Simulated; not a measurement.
# Cost against accuracy in the optics of CdTe

How far do the settings move the optical read-outs of CdTe? The cell comes from an older database entry, whose edges can differ from later determinations, mostly by under a per cent.

Calculated with an electronic-structure code; DFT, PBE, plane-wave PAW, default files, scalar-relativistic, independent-particle optical response without local fields.

The database entry behind the starting cell differs from later determinations by our own check (an axis about 1.1 % short against later determinations), so it need not match the best structure at ambient conditions.

### 1. The starting structure

It takes space group F-43m (No. 216, cubic). Conventional cell: a = 6.410 Å, b = 6.410 Å, c = 6.410 Å, α = 90.00°, β = 90.00°, γ = 90.00°. Nearest to Te lie 4 Cd at 2.78 Å. Nearest to Cd lie 4 Te at 2.78 Å. Farther neighbours and most contacts between anions are not listed.

### 2. Spectrum

With the density converged, the vertical transitions are summed over the zone.

input.yaml reads:

```yaml
crystal:
  lattice:
    - [0.0, 3.205, 3.205]
    - [3.205, 0.0, 3.205]
    - [3.205, 3.205, 0.0]
  atoms:
    - { symbol: Te, position: [0.75, 0.75, 0.75] }
    - { symbol: Cd, position: [0.0, 0.0, 0.0] }
kpoints:
  mp_grid: { grid: [6, 6, 6] }
scf:
  occupations: { method: fixed }
hamiltonian:
  xc: pbe
  pseudopotentials: { kind: paw }
output:
  optics:
    e_range: [0, 20]
    de: 0.05
    sigma: 0.1
    nscf_kmesh: { grid: [8, 8, 8] }
    bands: { spectra_wanted_up_to: 20 }
```

Launch:

```console
$ dft run input.yaml --threads 4 --pin off --max-ram 8192MiB --backend cpu --events-out ev --progress --plain --runs-dir out
```

Numbers of over 12 decimals in the logs are rounded to 6 here.

Log:

```text
[...]
Crystal: 2 atoms, lattice volume = 65.844 Å³
Basis set: ecut = 420 eV, 1243 PW (Γ)
Bands: 22, of which v1, the nominal top of the filled ones, is band 18 counted from 1 (17 counted from 0)
[...]
Space group: F-43m (ITA 216), of the structure as read, at distance tolerance 4.0e-5 Å
k-points: 16 of 216 (time reversal used)
[...]
preconditioner: auto → none  [insulator: Δε(μ)=0.855 eV  Ē_g=11.556 eV  n_scr=14 (ndim 8)  ℏωp=19.4 eV  f_vac=0.179  ε∞_Penn≈3.8]
[...]
SCF 1 converged in 8 iterations: F = -15235.253100 eV  dr2 = 7.45e-12
[...]
SCF converged after 8 iterations
Free energy (F): -15235.253100 eV
[...]
Fermi energy:    7.941579 eV
[...]
(head of the table of spectra)
# eps_inf(xx yy zz) = 9.006835 9.006835 9.006835
# eps_inf_bands = all
# eps_inf_summed_bands(xx yy zz) = 8.916830 8.916830 8.916830
# eps_inf_completed(xx yy zz) = 9.006835 9.006835 9.006835
# k_sum = mesh_cells
# eps2_relative_error = 0.0018
# eps_inf_relative_error = 0.0037
# f_sum_n_eff(xx yy zz) = 20.179081 20.179081 20.179081 of n_electrons = 36.000000
# f_sum_n_eff_momentum_only(xx yy zz) = 10.254139 10.254139 10.254139
# n_bands = 50
# n_bands_set_by = photon_energy
# valid_up_to_ev = 29.706752
# evaluated_top_ev = 134.250000
# all_electron_strengths = true
# band_completion = completed
# lanczos_steps = 7
# wanted_up_to_ev = 20.000000
# change_inside_cells = 0.0004 (estimated)
```

Elapsed: 13 s, on 4 threads of AMD EPYC 7R43, shared host; peak memory 0.81 GiB.

This step gave:

* electronic dielectric constant ε∞, mean over x, y and z (by symmetry where fewer were run): 9.007
* absorption onset, first axis (α over 10⁴ cm⁻¹, or the direct gap if that lies higher): 0.9528 eV
* main peak of Im epsilon, first axis: 4.531 eV
* centre of weight of the strongest loss peak in the window: 13.63 eV
* photocurrent from vertical transitions in a film 500 nm thick on a perfect mirror (two passes), AM1.5G, no front reflection, all carriers collected: 48.85 mA/cm²
* least direct gap on the mesh: 0.8718 eV
* bands summed: 50
* spectra valid up to: 29.71 eV
* program's estimate of the k-sum error in Im epsilon: 0.18 %
* electrons in the f-sum: 20.18

The Im ε, any direction has structure finer than the step of the table below, so its rows give means over 0.5 eV, whole bins alone (the curve runs from 0 to 20 eV). Peaks (eV: height): 2.80: 9.86, 4.55: 22.3, 5.80: 10.8.

Table of Im ε, any direction by photon energy; means over each step:

photon energy (eV), Im ε, any direction and a bar:
```
      0.5        0.0 
      1.0        0.8 #
      1.5        1.6 ###
      2.0        2.4 ####
      2.5        5.6 ##########
      3.0        8.8 ###############
      3.5        7.2 ############
      4.0        7.7 #############
      4.5       17.5 ##############################
      5.0       10.2 #################
      5.5        7.5 #############
      6.0        8.9 ###############
      6.5        5.6 ##########
      7.0        4.1 #######
      7.5        3.0 #####
      8.0        2.0 ###
      8.5        1.7 ###
      9.0        1.5 ##
      9.5        1.2 ##
     10.0        1.0 ##
     10.5        1.0 ##
     11.0        0.9 ##
     11.5        0.9 ##
     12.0        0.6 #
     12.5        0.6 #
     13.0        0.8 #
     13.5        0.7 #
     14.0        0.7 #
     14.5        0.5 #
     15.0        0.4 #
     15.5        0.4 #
     16.0        0.4 #
     16.5        0.4 #
     17.0        0.4 #
     17.5        0.4 #
     18.0        0.4 #
     18.5        0.4 #
     19.0        0.4 #
     19.5        0.4 #
```

### 3. Spin-orbit coupling

Does spin-orbit coupling matter here? It needs spinor wave functions, so it costs several times more.

This step: DFT, PBE, plane-wave PAW, default files, with spin-orbit coupling, independent-particle optical response without local fields.

Edit input.yaml of step 2 so:

```diff
@@ -14,3 +14,6 @@
   xc: pbe
-  pseudopotentials: { kind: paw }
+  pseudopotentials: { kind: paw_fr }
+magnetization:
+  noncollinear: true
+  spin_orbit: true
 output:
```

Log:

```text
[...]
Crystal: 2 atoms, lattice volume = 65.844 Å³
Basis set: ecut = 420 eV, 1243 PW (Γ)
Bands: 44, of which v1, the nominal top of the filled ones, is band 36 counted from 1 (35 counted from 0)
[...]
k-points: 16 of 216 (time reversal used)
[...]
SCF 1 converged in 9 iterations: F = -15240.653941 eV  dr2 = 2.97e-12
[...]
SCF converged after 9 iterations
Magnetization: |M| = 0.0000 μB,  M = (+0.0000, +0.0000, +0.0000) μB
[...]
Free energy (F): -15240.653941 eV
[...]
Fermi energy:    8.219079 eV
[...]
(head of the table of spectra)
# eps_inf(xx yy zz) = 9.296027 9.296027 9.296027
# eps_inf_bands = all
# eps_inf_summed_bands(xx yy zz) = 9.201844 9.201844 9.201844
# eps_inf_completed(xx yy zz) = 9.296027 9.296027 9.296027
# k_sum = mesh_cells
# eps2_relative_error = 0.0015
# eps_inf_relative_error = 0.0037
# f_sum_n_eff(xx yy zz) = 19.670404 19.670404 19.670404 of n_electrons = 36.000000
# f_sum_n_eff_momentum_only(xx yy zz) = 10.144543 10.144543 10.144543
# n_bands = 98
# n_bands_set_by = photon_energy
# valid_up_to_ev = 28.511511
# evaluated_top_ev = 133.400000
# all_electron_strengths = true
# band_completion = completed
# lanczos_steps = 7
# wanted_up_to_ev = 20.000000
# change_inside_cells = 0.0003 (estimated)
```

Wall time 79 s (4 threads); peak memory 1.6 GiB.

Numbers from this step:

```
electronic dielectric constant ε∞, mean over x, y and z (by symmetry where fewer were run)                                                          : 9.296
absorption onset, first axis (α over 10⁴ cm⁻¹, or the direct gap if that lies higher)                                                               : 0.7439 eV
main peak of Im epsilon, first axis                                                                                                                 : 4.517 eV
centre of weight of the strongest loss peak in the window                                                                                           : 13.67 eV
photocurrent from vertical transitions in a film 500 nm thick on a perfect mirror (two passes), AM1.5G, no front reflection, all carriers collected : 56.17 mA/cm²
least direct gap on the mesh                                                                                                                        : 0.6010 eV
bands summed                                                                                                                                        : 98
spectra valid up to                                                                                                                                 : 28.51 eV
program's estimate of the k-sum error in Im epsilon                                                                                                 : 0.15 %
electrons in the f-sum                                                                                                                              : 19.67
```

The Im ε has structure finer than the step of the table below, so its rows give means over 0.5 eV, whole bins alone (the curve runs from 0 to 20 eV). Peaks (eV: height): base run 2.80: 9.86, 4.55: 22.3, 5.80: 10.8; spin-orbit coupling 4.50: 19.9, 5.70: 11.0.

The runs together. The Im ε by photon energy; means over each step:

| photon energy (eV) | base run | spin-orbit coupling |
| --- | --- | --- |
| 0.5 | 0.00130 | 0.212 |
| 1.0 | 0.755 | 1.17 |
| 1.5 | 1.63 | 1.65 |
| 2.0 | 2.37 | 2.66 |
| 2.5 | 5.58 | 6.28 |
| 3.0 | 8.85 | 7.93 |
| 3.5 | 7.20 | 7.28 |
| 4.0 | 7.73 | 8.81 |
| 4.5 | 17.5 | 16.6 |
| 5.0 | 10.2 | 9.81 |
| 5.5 | 7.48 | 8.48 |
| 6.0 | 8.92 | 7.04 |
| 6.5 | 5.56 | 5.95 |
| 7.0 | 4.11 | 4.27 |
| 7.5 | 2.98 | 3.01 |
| 8.0 | 2.04 | 2.11 |
| 8.5 | 1.67 | 1.68 |
| 9.0 | 1.46 | 1.50 |
| 9.5 | 1.24 | 1.22 |
| 10.0 | 0.988 | 1.04 |
| 10.5 | 0.958 | 0.976 |
| 11.0 | 0.942 | 0.943 |
| 11.5 | 0.880 | 0.836 |
| 12.0 | 0.627 | 0.683 |
| 12.5 | 0.640 | 0.681 |
| 13.0 | 0.774 | 0.713 |
| 13.5 | 0.722 | 0.765 |
| 14.0 | 0.727 | 0.667 |
| 14.5 | 0.489 | 0.530 |
| 15.0 | 0.420 | 0.436 |
| 15.5 | 0.426 | 0.423 |
| 16.0 | 0.435 | 0.459 |
| 16.5 | 0.445 | 0.436 |
| 17.0 | 0.390 | 0.379 |
| 17.5 | 0.354 | 0.370 |
| 18.0 | 0.365 | 0.379 |
| 18.5 | 0.382 | 0.376 |
| 19.0 | 0.414 | 0.421 |
| 19.5 | 0.416 | 0.430 |

ε∞ goes from 9.01 to 9.30, the least direct gap goes from 0.872 to 0.601 eV, the onset goes from 0.953 to 0.744 eV and the main peak goes from 4.53 to 4.52 eV, at 6.0 times the base run's time.

### 4. Outcome

| Property | Result |
| --- | --- |
| electronic dielectric constant ε∞, mean over x, y and z (by symmetry where fewer were run) (independent particles) | 9.01 |
| absorption onset, first axis (α over 10⁴ cm⁻¹, or the direct gap if that lies higher) | 0.953 eV |
| main peak of Im epsilon, first axis | 4.53 eV |
| centre of weight of the strongest loss peak in the window, first axis | 13.6 eV |
| photocurrent from vertical transitions in a film 500 nm thick on a perfect mirror (two passes), AM1.5G, no front reflection, all carriers collected | 48.8 mA/cm² |

What this shows: ε∞ moves in “spin-orbit coupling” (+3 %). The absorption coefficient passes 10⁴ cm⁻¹ at 0.95 eV, in the infrared, so it absorbs across the visible. Excitons and phonon-assisted transitions are missing, and so are local fields; PBE gaps are as a rule too small, which pulls the onset down and ε∞ up. In the base run ε includes the program's bounded estimate of what the bands above those summed add. Spin-orbit coupling is left out of the base run although heavy atoms are present.

[Logs are printed without paths, hosts, clocks, repeated set-up lines and the standing remarks that a program may print on its own settings, such as how far it seeks lower states.]

[Hosts, paths, dates, database ids (printed as entryN), source tags and the programs' standing remarks are cut or masked in the printed files.]
